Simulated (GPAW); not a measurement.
Planning a run of GPAW 26.7.0 on CsGeCl3 (R3m). The input:

```python
import json
import numpy as np
from gpaw.mpi import world
from gpaw.response.g0w0 import G0W0

gw = G0W0('full.gpw',
    filename='gw',
    kpts=[0, 12],
    bands=(15, 19),
    ecut=78,
    nbands=254,
    integrate_gamma='WS',
    ppa=True)
gw.calculate()
res = {mode: {k: v for k, v in r.items() if k != 'sigma_eskwn'}
       for mode, r in gw.all_results.items()}

if world.rank == 0:
    with open('result.json', 'w') as f:
        json.dump(res, f, default=lambda x: x.tolist())
```

```sh
mpirun -n 8 gpaw python run.py
```

The stored states that it reads are on a 4×4×4 mesh. Symmetry: R3m, No. 160, trigonal system. The conventional cell has a = 7.694 Å, b = 7.694 Å, c = 9.535 Å, α = 90.00°, β = 90.00°, γ = 120.00°. Nearest to Cs lie 12 Cl at 3.86 to 3.90 Å. Nearest to Ge lie 3 Cl at 2.37 Å. Nearest to Cl lie 2 Ge at 2.37 to 3.10 Å and 4 Cs at 3.86 to 3.90 Å. Farther neighbours and most contacts between anions are not listed.

Question: How long will it take on 8 MPI ranks of Arm Neoverse V1, shared host, and how much memory?

It took 3 min; on shared hardware allow 90 s to 6 min. Peak host memory was 3.5 GiB.

The screening grows as filled bands × empty bands × pairs of k points, times the square of the screening basis for the matrix.

[Paths, hosts, dates, memory and timing lines, banners, echoed tables and standing remarks are left out of the program output.]

[Logs are printed without paths, hosts, clocks, repeated set-up lines and the standing remarks that a program may print on its own settings, such as how far it seeks lower states.]

[Runs of the session that timed out or met a known fault of the program may be left out.]

[Hosts, paths, dates, database ids (printed as entryN), source tags and the programs' standing remarks are cut or masked in the printed files.]
